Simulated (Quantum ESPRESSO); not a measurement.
Entries from a set of simulations; values are calculated unless marked as measured. Some values are withheld and marked by numbers in brackets.

```
! title: BN (P6_3mc): zone-centre phonons
! method: DFT LDA, scalar-relativistic, plane waves, PseudoDojo norm-conserving pseudopotentials
! program: Quantum ESPRESSO 7.5
! settings of one run: cutoff 92 Ry, 12×12×8 k-mesh, fixed occupations, response threshold 1.00e-18, field response on, q point (0, 0, 0)
! notes: These are harmonic frequencies at zero temperature: anharmonic shifts and linewidths and thermal expansion are left out. The structure comes from a database and need not be the phase that is stable at ambient conditions.
! space group after relaxation: P6_3mc
! volume per atom: 5.76 Å³
! gap on the k-mesh: 4.99 eV
! highest optical zone-centre mode (no LO-TO term): 1137 cm⁻¹
! lowest optical zone-centre mode: 477.5 cm⁻¹
! highest mode moved by the LO-TO term: [1]
! mean high-frequency dielectric constant: 4.52
! largest Born charge in size (third of the trace): 1.85 e
! mean static dielectric constant: 6.61
! imaginary optical modes at the zone centre (no q mesh in this session): none
CELL_PARAMETERS angstrom
2.52399 0.00000 0.00000
-1.26200 2.18584 0.00000
0.00000 0.00000 4.17571
ATOMIC_POSITIONS crystal
B 0.66667 0.33333 0.99969
B 0.33333 0.66667 0.49969
N 0.66667 0.33333 0.62531
N 0.33333 0.66667 0.12531
```

Q: Give the missing entries.

[1] highest mode moved by the LO-TO term (BN): 1298 cm⁻¹. Along the directions run, the highest mode that the macroscopic field moves lies at 1298 cm⁻¹.

Measured cost of this study's runs, whether or not they are used above (LDA, BN, 4 atoms), on shared hosts:

| program | run | k-mesh | cutoff | hardware | runs | wall time |
| --- | --- | --- | --- | --- | --- | --- |
| Quantum ESPRESSO's pw.x | SCF | 9×9×4 | 92 Ry | 8 MPI ranks of Arm Neoverse V1 | 1 | 2.9 s |
| Quantum ESPRESSO's pw.x | cell relaxation | 9×9×6 | 110 Ry | 8 MPI ranks of Arm Neoverse V1 | 1 | 29 s |
| Quantum ESPRESSO's pw.x | SCF | 12×12×8 | 92 Ry | 8 MPI ranks of Arm Neoverse V1 | 1 | 7.5 s |
| Quantum ESPRESSO's ph.x | phonons by linear response | 12×12×8 | 92 Ry | 8 MPI ranks of Arm Neoverse V1 | 1 | 2.4 min |
| Quantum ESPRESSO's dynmat.x | zone-centre modes, IR and Raman | 12×12×8 | 92 Ry | 1 thread of Arm Neoverse V1 | 4 | 0.47 s each |

Each time is that of one step. Some steps read the files of earlier runs, which need not all be listed here.

[Host names and launcher messages were left out of these logs when they were recorded.]

[Logs are printed without paths, hosts, clocks, repeated set-up lines and the standing remarks that a program may print on its own settings, such as how far it seeks lower states.]

[Hosts, paths, dates, database ids (printed as entryN), source tags and the programs' standing remarks are cut or masked in the printed files.]
